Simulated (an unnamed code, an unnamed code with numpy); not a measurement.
# RbCl: band edges against volume, part 3 of 3

How does the volume move the gap of RbCl? The cell was relaxed beforehand at this level; its volume lies 11.1 % under that of the starting entry.

unnamed code; DFT LDA, scalar-relativistic, plane waves, PAW.

So far, gap on the ground-state mesh (eV): step 2 (tighter thresholds) 5.10; step 5 (effective masses, V/V0 1.06) 4.80; step 8 (curvature at the band edges, V/V0 1.03) 4.95; step 11 (curvature at the band edges, V/V0 0.97) 5.27; step 14 (effective masses, V/V0 0.94) 5.46.

## (15) Another volume, V/V0 0.9

The next volume of the series.

The cell differs from the one that the last finished run ended in (a 3.707 → 3.654 Å, b 3.707 → 3.654 Å, c 3.707 → 3.654 Å).

input.yaml

```yaml
crystal:
  lattice:
    - [3.6540726445, 0.0, 0.0]
    - [0.0, 3.6540726445, 0.0]
    - [0.0, 0.0, 3.6540726445]
  atoms:
    - { symbol: Rb, position: [0.0, 0.0, 0.0] }
    - { symbol: Cl, position: [0.5, 0.5, 0.5] }
kpoints:
  mp_grid: { grid: [6, 6, 6] }
hamiltonian:
  xc: lda
scf:
  occupations: { method: gaussian, width: 0.02 }
output:
  forces: true
  stress: true
  eigenvalues: true
```

Command:

```bash
dft run input.yaml --threads 4 --pin off --max-ram 8192MiB --backend cpu --events-out ev --progress --plain --runs-dir out
```

Numbers of over 12 decimals in the logs are rounded to 6 here.

The log of the run:

```text
[...]
Crystal: 2 atoms, lattice volume = 48.790 Å³
Basis set: ecut = 420 eV, 949 PW (Γ)
Bands: 12, of which v1, the nominal top of the filled ones, is band 8 counted from 1 (7 counted from 0)
Symmetry: 48 space group operations
[...]
k-points: 20 of 216
[...]
--- Band table (eV; the first three rows and the last of 20) ---
  k-point 0: bands = [... 4 lower, -3.5842, 4.3992, 4.3992, 4.3992, 10.0663, 10.0663, 10.1664, 15.9524]
  k-point 1: bands = [... 4 lower, -3.5438, 3.7372, 4.3259, 4.3259, 10.3367, 10.8734, 11.0605, 15.7786]
  k-point 2: bands = [... 4 lower, -3.4606, 2.7036, 4.1727, 4.1727, 11.0969, 12.6311, 12.8256, 15.1276]
  k-point 19: bands = [... 4 lower, -4.1705, 2.5478, 2.5478, 2.5478, 14.8627, 14.8627, 14.8627, 15.2097]
[key lines of the parts left out:]
SCF converged after 6 iterations
Free energy (F): -4218.694870 eV
Fermi energy:    7.247518 eV
P = ⅓ Tr σ = 3.7076 GPa (37.076 kbar)
```

It took 0.36 s on 4 threads of Arm Neoverse V2, shared host; peak memory 0.27 GiB.

A gap read on the k-mesh alone can miss the band edges.

## (16) Band mesh and path, band mesh 14×14×14, V/V0 0.9

input.yaml, the sections that differ from step 15:

```yaml
kpoints:
  mp_grid: { grid: [6, 6, 6] }
  band_path:
    path:
      - [[0.0, 0.0, 0.0], [0.0, 0.5, 0.0], [0.5, 0.5, 0.0], [0.0, 0.0, 0.0], [0.5, 0.5, 0.5], [0.0, 0.5, 0.0]]
      - [[0.5, 0.5, 0.5], [0.5, 0.5, 0.0]]
    npoints: 8
scf:
  occupations: { method: gaussian, width: 0.01 }
  n_extra_bands: 8
output:
  eigenvalues: true
  boltztrap: { nscf_kmesh: [14, 14, 14] }
checkpoint:
  read: start.run
  write: ck
  compress: false
  write_wavefunctions: false
  write_every: 100000
# crystal, hamiltonian: as in step 15
```

The log of the run:

```text
[...]
Crystal: 2 atoms, lattice volume = 48.790 Å³
Basis set: ecut = 420 eV, 949 PW (Γ)
Bands: 16, of which v1, the nominal top of the filled ones, is band 8 counted from 1 (7 counted from 0)
Symmetry: 48 space group operations
[...]
k-points: 20 of 216
[...]
--- Band table (eV; the first three rows and the last of 20) ---
  k-point 0: bands = [... 4 lower, -3.5842, 4.3992, 4.3992, 4.3992, 10.0663, 10.0663, 10.1664, 15.9525, ... 4 higher]
  k-point 1: bands = [... 4 lower, -3.5438, 3.7372, 4.3259, 4.3259, 10.3367, 10.8734, 11.0605, 15.7786, ... 4 higher]
  k-point 2: bands = [... 4 lower, -3.4605, 2.7036, 4.1727, 4.1727, 11.0969, 12.6311, 12.8256, 15.1276, ... 4 higher]
  k-point 19: bands = [... 4 lower, -4.1705, 2.5478, 2.5478, 2.5478, 14.8627, 14.8627, 14.8627, 15.2097, ... 4 higher]
[key lines of the parts left out:]
SCF converged after 2 iterations
Free energy (F): -4218.694870 eV
Fermi energy:    7.247510 eV
```

Run time: 1.2 s. Hardware: 4 threads; peak memory 0.28 GiB.

Electronic bands along the path, in eV, zero at the Fermi level of the run; v1 is the highest filled band, c1 the lowest empty one:

```tsv
point	v3	v2	v1	c1	c2	c3	c4
Γ	-2.85	-2.85	-2.85	2.82	2.82	2.92	8.71
halfway	-4.06	-3.00	-3.00	3.42	4.47	4.67	8.45
X	-4.99	-3.15	-3.15	4.56	6.39	6.63	6.64
halfway	-4.36	-3.52	-2.99	4.18	5.06	7.07	7.09
M	-3.77	-3.77	-2.82	3.20	4.11	6.01	6.01
halfway	-4.10	-3.42	-2.99	4.18	4.75	5.72	7.06
Γ	-2.85	-2.85	-2.85	2.82	2.82	2.92	8.71
halfway	-3.71	-3.71	-3.71	5.77	5.77	6.09	6.35
R	-4.70	-4.70	-4.70	7.62	7.62	7.62	7.96
halfway	-4.25	-4.01	-3.36	5.18	5.54	5.83	7.26
X	-4.99	-3.15	-3.15	4.56	6.39	6.63	6.64
jump to R	-4.70	-4.70	-4.70	7.62	7.62	7.62	7.96
halfway	-4.24	-4.24	-3.88	4.99	6.04	6.43	6.43
M	-3.77	-3.77	-2.82	3.20	4.11	6.01	6.01
```

The electronic bands as a text plot (rows in eV, shown from -5.0 to 6.0 only):

```
    5.8 |     +        +    ++          ++ ++     ++++++    +
    5.3 |    +     +                  ++  +       ++++        +
    4.9 |   +       +      +++        ++              +++    + +
    4.4 |   +  +++++++  +++   +                          +    + +
    4.0 |  + ++       ++   +++++     +
    3.5 | + +        ++ +++    +   ++                          ++
    3.0 |+++           +        +++++
    2.6 |
    2.1 |
    1.7 |
    1.2 |
    0.7 |
    0.3 |
   -0.2 |
   -0.6 |
   -1.1 |
   -1.5 |
   -2.0 |
   -2.5 |
   -2.9 |******* *********************               ****       *
   -3.4 | *     *****      *****     ***            * ****    **
   -3.8 |  **        ******   *       *******     ****       ****
   -4.3 |    *      *      ***             ***   *****     ***
   -4.8 |     ******                         ****     ******
         Γ      X      M          Γ            R        X|R     M
```

The path shows an indirect gap of 5.64 eV (valence top at M, conduction bottom at Γ). The least direct gap is 5.67 eV.

## (17) Effective masses, V/V0 0.9

input.yaml, the sections that differ from step 16:

```yaml
kpoints:
  mp_grid: { grid: [6, 6, 6] }
output:
  eigenvalues: true
  eigenstates:
    kpoints:
      - [0.0, 0.0, 0.0]
      - [0.00465251, 0.0, 0.0]
      - [0.0, 0.00465251, 0.0]
      - [0.0, 0.0, 0.00465251]
      - [0.003289821, 0.003289821, 0.0]
      - [0.003289821, -0.003289821, 0.0]
      - [0.003289821, 0.0, 0.003289821]
      - [0.003289821, 0.0, -0.003289821]
      [... 204 more points cut here ...]
# crystal, hamiltonian, scf, checkpoint: as in step 16
```

The log of the run:

```text
[...]
Crystal: 2 atoms, lattice volume = 48.790 Å³
Basis set: ecut = 420 eV, 949 PW (Γ)
Bands: 16, of which v1, the nominal top of the filled ones, is band 8 counted from 1 (7 counted from 0)
Symmetry: 48 space group operations
[...]
k-points: 20 of 216
[...]
--- Band table (eV; the first three rows and the last of 20) ---
  k-point 0: bands = [... 4 lower, -3.5842, 4.3992, 4.3992, 4.3992, 10.0663, 10.0663, 10.1664, 15.9525, ... 4 higher]
  k-point 1: bands = [... 4 lower, -3.5438, 3.7372, 4.3259, 4.3259, 10.3367, 10.8734, 11.0605, 15.7786, ... 4 higher]
  k-point 2: bands = [... 4 lower, -3.4605, 2.7036, 4.1727, 4.1727, 11.0969, 12.6311, 12.8256, 15.1276, ... 4 higher]
  k-point 19: bands = [... 4 lower, -4.1705, 2.5478, 2.5478, 2.5478, 14.8627, 14.8627, 14.8627, 15.2097, ... 4 higher]
[key lines of the parts left out:]
SCF converged after 2 iterations
Free energy (F): -4218.694870 eV
Fermi energy:    7.247510 eV
```

It took 1.9 s on 4 threads; peak memory 0.32 GiB.

At V/V0 = 0.9 the gap is 5.64 eV, from M to Γ, against 5.46 eV (M to Γ) at 0.94.

## (18) Another volume, V/V0 0.85

The next volume of the series.

The cell differs from the one that the last finished run ended in (a 3.654 → 3.585 Å, b 3.654 → 3.585 Å, c 3.654 → 3.585 Å).

input.yaml

```yaml
crystal:
  lattice:
    - [3.5851113515, 0.0, 0.0]
    - [0.0, 3.5851113515, 0.0]
    - [0.0, 0.0, 3.5851113515]
  atoms:
    - { symbol: Rb, position: [0.0, 0.0, 0.0] }
    - { symbol: Cl, position: [0.5, 0.5, 0.5] }
kpoints:
  mp_grid: { grid: [6, 6, 6] }
hamiltonian:
  xc: lda
scf:
  occupations: { method: gaussian, width: 0.02 }
output:
  forces: true
  stress: true
  eigenvalues: true
```

The log of the run:

```text
[...]
Crystal: 2 atoms, lattice volume = 46.080 Å³
Basis set: ecut = 420 eV, 895 PW (Γ)
Bands: 12, of which v1, the nominal top of the filled ones, is band 8 counted from 1 (7 counted from 0)
Symmetry: 48 space group operations
[...]
k-points: 20 of 216
[...]
--- Band table (eV; the first three rows and the last of 20) ---
  k-point 0: bands = [... 4 lower, -2.8863, 5.0623, 5.0623, 5.0623, 10.5806, 10.5806, 11.1930, 16.7445]
  k-point 1: bands = [... 4 lower, -2.8373, 4.3424, 4.9710, 4.9710, 10.8641, 11.5112, 12.0831, 16.5748]
  k-point 2: bands = [... 4 lower, -2.7358, 3.2167, 4.7800, 4.7800, 11.6653, 13.5912, 13.7653, 15.7995]
  k-point 19: bands = [... 4 lower, -3.5515, 2.9847, 2.9847, 2.9847, 15.8133, 15.8133, 15.8133, 16.1999]
[key lines of the parts left out:]
SCF converged after 6 iterations
Free energy (F): -4218.608959 eV
Fermi energy:    7.821442 eV
P = ⅓ Tr σ = 6.5961 GPa (65.961 kbar)
```

Run time: 0.33 s. Hardware: 4 threads; peak memory 0.27 GiB.

The run ends at a pressure of 6.60 GPa.

## (19) Bands over the whole zone, band mesh 14×14×14, V/V0 0.85

input.yaml, the sections that differ from step 18:

```yaml
kpoints:
  mp_grid: { grid: [6, 6, 6] }
  band_path:
    path:
      - [[0.0, 0.0, 0.0], [0.0, 0.5, 0.0], [0.5, 0.5, 0.0], [0.0, 0.0, 0.0], [0.5, 0.5, 0.5], [0.0, 0.5, 0.0]]
      - [[0.5, 0.5, 0.5], [0.5, 0.5, 0.0]]
    npoints: 8
scf:
  occupations: { method: gaussian, width: 0.01 }
  n_extra_bands: 8
output:
  eigenvalues: true
  boltztrap: { nscf_kmesh: [14, 14, 14] }
checkpoint:
  read: start.run
  write: ck
  compress: false
  write_wavefunctions: false
  write_every: 100000
# crystal, hamiltonian: as in step 18
```

The log of the run:

```text
[...]
Crystal: 2 atoms, lattice volume = 46.080 Å³
Basis set: ecut = 420 eV, 895 PW (Γ)
Bands: 16, of which v1, the nominal top of the filled ones, is band 8 counted from 1 (7 counted from 0)
Symmetry: 48 space group operations
[...]
k-points: 20 of 216
[...]
--- Band table (eV; the first three rows and the last of 20) ---
  k-point 0: bands = [... 4 lower, -2.8862, 5.0623, 5.0623, 5.0623, 10.5806, 10.5806, 11.1931, 16.7445, ... 4 higher]
  k-point 1: bands = [... 4 lower, -2.8373, 4.3424, 4.9710, 4.9710, 10.8641, 11.5112, 12.0832, 16.5748, ... 4 higher]
  k-point 2: bands = [... 4 lower, -2.7357, 3.2167, 4.7801, 4.7801, 11.6653, 13.5912, 13.7653, 15.7995, ... 4 higher]
  k-point 19: bands = [... 4 lower, -3.5514, 2.9847, 2.9847, 2.9847, 15.8134, 15.8134, 15.8134, 16.1999, ... 4 higher]
[key lines of the parts left out:]
SCF converged after 2 iterations
Free energy (F): -4218.608959 eV
Fermi energy:    7.821444 eV
```

The job ended after 1 s (4 threads; peak memory 0.28 GiB; 3.4 s of CPU time).

The electronic bands at the labelled points (eV, zero at the Fermi level of the run; v1 is the highest filled band, c1 the lowest empty one):

```tsv
point	v3	v2	v1	c1	c2	c3	c4
Γ	-2.76	-2.76	-2.76	2.76	2.76	3.37	8.92
halfway	-4.08	-2.94	-2.94	3.39	4.67	5.10	8.69
X	-5.09	-3.14	-3.14	4.61	6.66	6.84	7.11
halfway	-4.38	-3.49	-2.96	4.31	5.26	7.23	7.24
M	-3.72	-3.72	-2.76	3.28	4.23	6.09	6.09
halfway	-4.14	-3.36	-2.95	4.26	5.05	5.89	7.19
Γ	-2.76	-2.76	-2.76	2.76	2.76	3.37	8.92
halfway	-3.72	-3.72	-3.69	5.95	5.95	6.51	6.62
R	-4.84	-4.84	-4.84	7.99	7.99	7.99	8.38
halfway	-4.27	-4.09	-3.31	5.34	5.71	6.04	7.54
X	-5.09	-3.14	-3.14	4.61	6.66	6.84	7.11
jump to R	-4.84	-4.84	-4.84	7.99	7.99	7.99	8.38
halfway	-4.28	-4.28	-3.94	5.21	6.32	6.63	6.63
M	-3.72	-3.72	-2.76	3.28	4.23	6.09	6.09
```

The electronic bands as a text plot (rows in eV, shown from -5.1 to 6.1 only):

```
    5.9 |    +     +   +    ++        +++++++     ++++
    5.4 |    +      +                               ++       ++
    4.9 |   +     +       +++++       ++              +++      +
    4.5 |  ++  +++ +++++++  ++++     +                   +    + +
    4.0 | ++  +           ++  +    +++                         +
    3.5 |++ ++       ++ ++     ++++                             +
    3.1 |+++           +       +++ ++
    2.6 |+                        +
    2.1 |
    1.7 |
    1.2 |
    0.7 |
    0.3 |
   -0.2 |
   -0.7 |
   -1.1 |
   -1.6 |
   -2.1 |
   -2.5 |                         *
   -3.0 |************************* ***               *****     **
   -3.5 |  *      ****    **** *     *****          * **      *
   -3.9 |   *        ****** ***       *******     ****       ****
   -4.4 |    *      *      *               ***   *****     ***
   -4.9 |     ******                         *****    ******
         Γ      X      M          Γ            R        X|R     M
```

The path shows a direct gap of 5.52 eV (valence top at Γ, conduction bottom at Γ).

## (20) Curvature at the band edges, V/V0 0.85

input.yaml, the sections that differ from step 19:

```yaml
kpoints:
  mp_grid: { grid: [6, 6, 6] }
output:
  eigenvalues: true
  eigenstates:
    kpoints:
      - [0.0, 0.0, 0.0]
      - [0.004564706, 0.0, 0.0]
      - [0.0, 0.004564706, 0.0]
      - [0.0, 0.0, 0.004564706]
      - [0.003227734, 0.003227734, 0.0]
      - [0.003227734, -0.003227734, 0.0]
      - [0.003227734, 0.0, 0.003227734]
      - [0.003227734, 0.0, -0.003227734]
      [... 204 more points cut here ...]
# crystal, hamiltonian, scf, checkpoint: as in step 19
```

The log of the run:

```text
[...]
Crystal: 2 atoms, lattice volume = 46.080 Å³
Basis set: ecut = 420 eV, 895 PW (Γ)
Bands: 16, of which v1, the nominal top of the filled ones, is band 8 counted from 1 (7 counted from 0)
Symmetry: 48 space group operations
[...]
k-points: 20 of 216
[...]
--- Band table (eV; the first three rows and the last of 20) ---
  k-point 0: bands = [... 4 lower, -2.8862, 5.0623, 5.0623, 5.0623, 10.5806, 10.5806, 11.1931, 16.7445, ... 4 higher]
  k-point 1: bands = [... 4 lower, -2.8373, 4.3424, 4.9710, 4.9710, 10.8641, 11.5112, 12.0832, 16.5748, ... 4 higher]
  k-point 2: bands = [... 4 lower, -2.7357, 3.2167, 4.7801, 4.7801, 11.6653, 13.5912, 13.7653, 15.7995, ... 4 higher]
  k-point 19: bands = [... 4 lower, -3.5514, 2.9847, 2.9847, 2.9847, 15.8134, 15.8134, 15.8134, 16.1999, ... 4 higher]
[key lines of the parts left out:]
SCF converged after 2 iterations
Free energy (F): -4218.608959 eV
Fermi energy:    7.821444 eV
```

Run time: 1.5 s. Hardware: 4 threads; peak memory 0.31 GiB.

Principal masses from central differences at 0.008 and 0.03 1/Å; none where several bands meet, where no mass tensor could be fitted or where the gap at the point is too small for a parabola. Band extrema:

```tsv
band	point	k1	k2	k3	valleys in the zone	degeneracy	E - E_VBM (eV)	direct gap there (eV)	m1 (m_e)	m2 (m_e)	m3 (m_e)	DOS mass of one valley (m_e)	conductivity mass (m_e)	non-parabolicity (1/eV)
conduction	Γ	0	0	0	1	2	5.518	5.518	-	-	-	-	-	-
conduction	M	0	-0.5	-0.5	3	1	6.041	6.046	0.338	0.559	0.559	0.472	0.459	-
valence	Γ	0	0	0	1	3	0	5.518	-	-	-	-	-	-
valence	M	0	-0.5	-0.5	3	1	-0.0049	6.046	0.414	2.86	2.86	1.5	0.964	-
```

At V/V0 = 0.85 the gap is 5.52 eV, from Γ to Γ, against 5.64 eV (M to Γ) at 0.9.

## (21) The series

This step: DFT LDA, scalar-relativistic, plane waves, PAW (unnamed code with numpy post-processing).

Series, by row:

```tsv
V/V0	pressure (GPa)	gap (eV)	VBM	CBM	electron conductivity mass (m_e)	hole conductivity mass (m_e)
1.06	-1.34	4.801	M	Γ	0.343	1.31
1.03	-0.73	4.946	M	Γ	0.339	1.26
0.97	0.89	5.274	M	Γ	0.332	1.16
0.94	1.95	5.461	M	Γ	0.329	1.11
0.9	3.71	5.638	M	Γ	0.601	1.04
0.85	6.6	5.518	Γ	Γ	0.585	1.53
```

The gap by pressure:

```tsv
pressure (GPa)	gap (eV)
-1.34	4.80
-0.73	4.95
0.89	5.27
1.95	5.46
3.71	5.64
6.60	5.52
```

## (22) Outcome

```yaml
v_v0_first_and_last: 1.06 and 0.85
pressure_gpa_first_and_last: -1.34 and 6.6
gap_ev_first_and_last: 4.801 and 5.518
vbm_first_and_last: M and Γ
electron_conductivity_mass_m_e_first_and_last: 0.343 and 0.585
hole_conductivity_mass_m_e_first_and_last: 1.31 and 1.53
```

**Reading.** A parabola through the 4 points from -1.3 to 1.9 GPa with the conduction minimum at Γ gives a gap of 5.10 eV and a slope of 207 meV/GPa at zero pressure. The gap rises and then falls with pressure. A real crystal may change phase within this range. Semilocal functionals usually give gaps that are too small, and light masses that are too light along with them. Spin–orbit coupling is left out, which can shift and split bands of the heavier elements.

[Launcher and loader lines and one remark on files are left out of these logs.]

[Logs are printed without paths, hosts, clocks, repeated set-up lines and the standing remarks that a program may print on its own settings, such as how far it seeks lower states.]

[Hosts, paths, dates, database ids (printed as entryN), source tags and the programs' standing remarks are cut or masked in the printed files.]
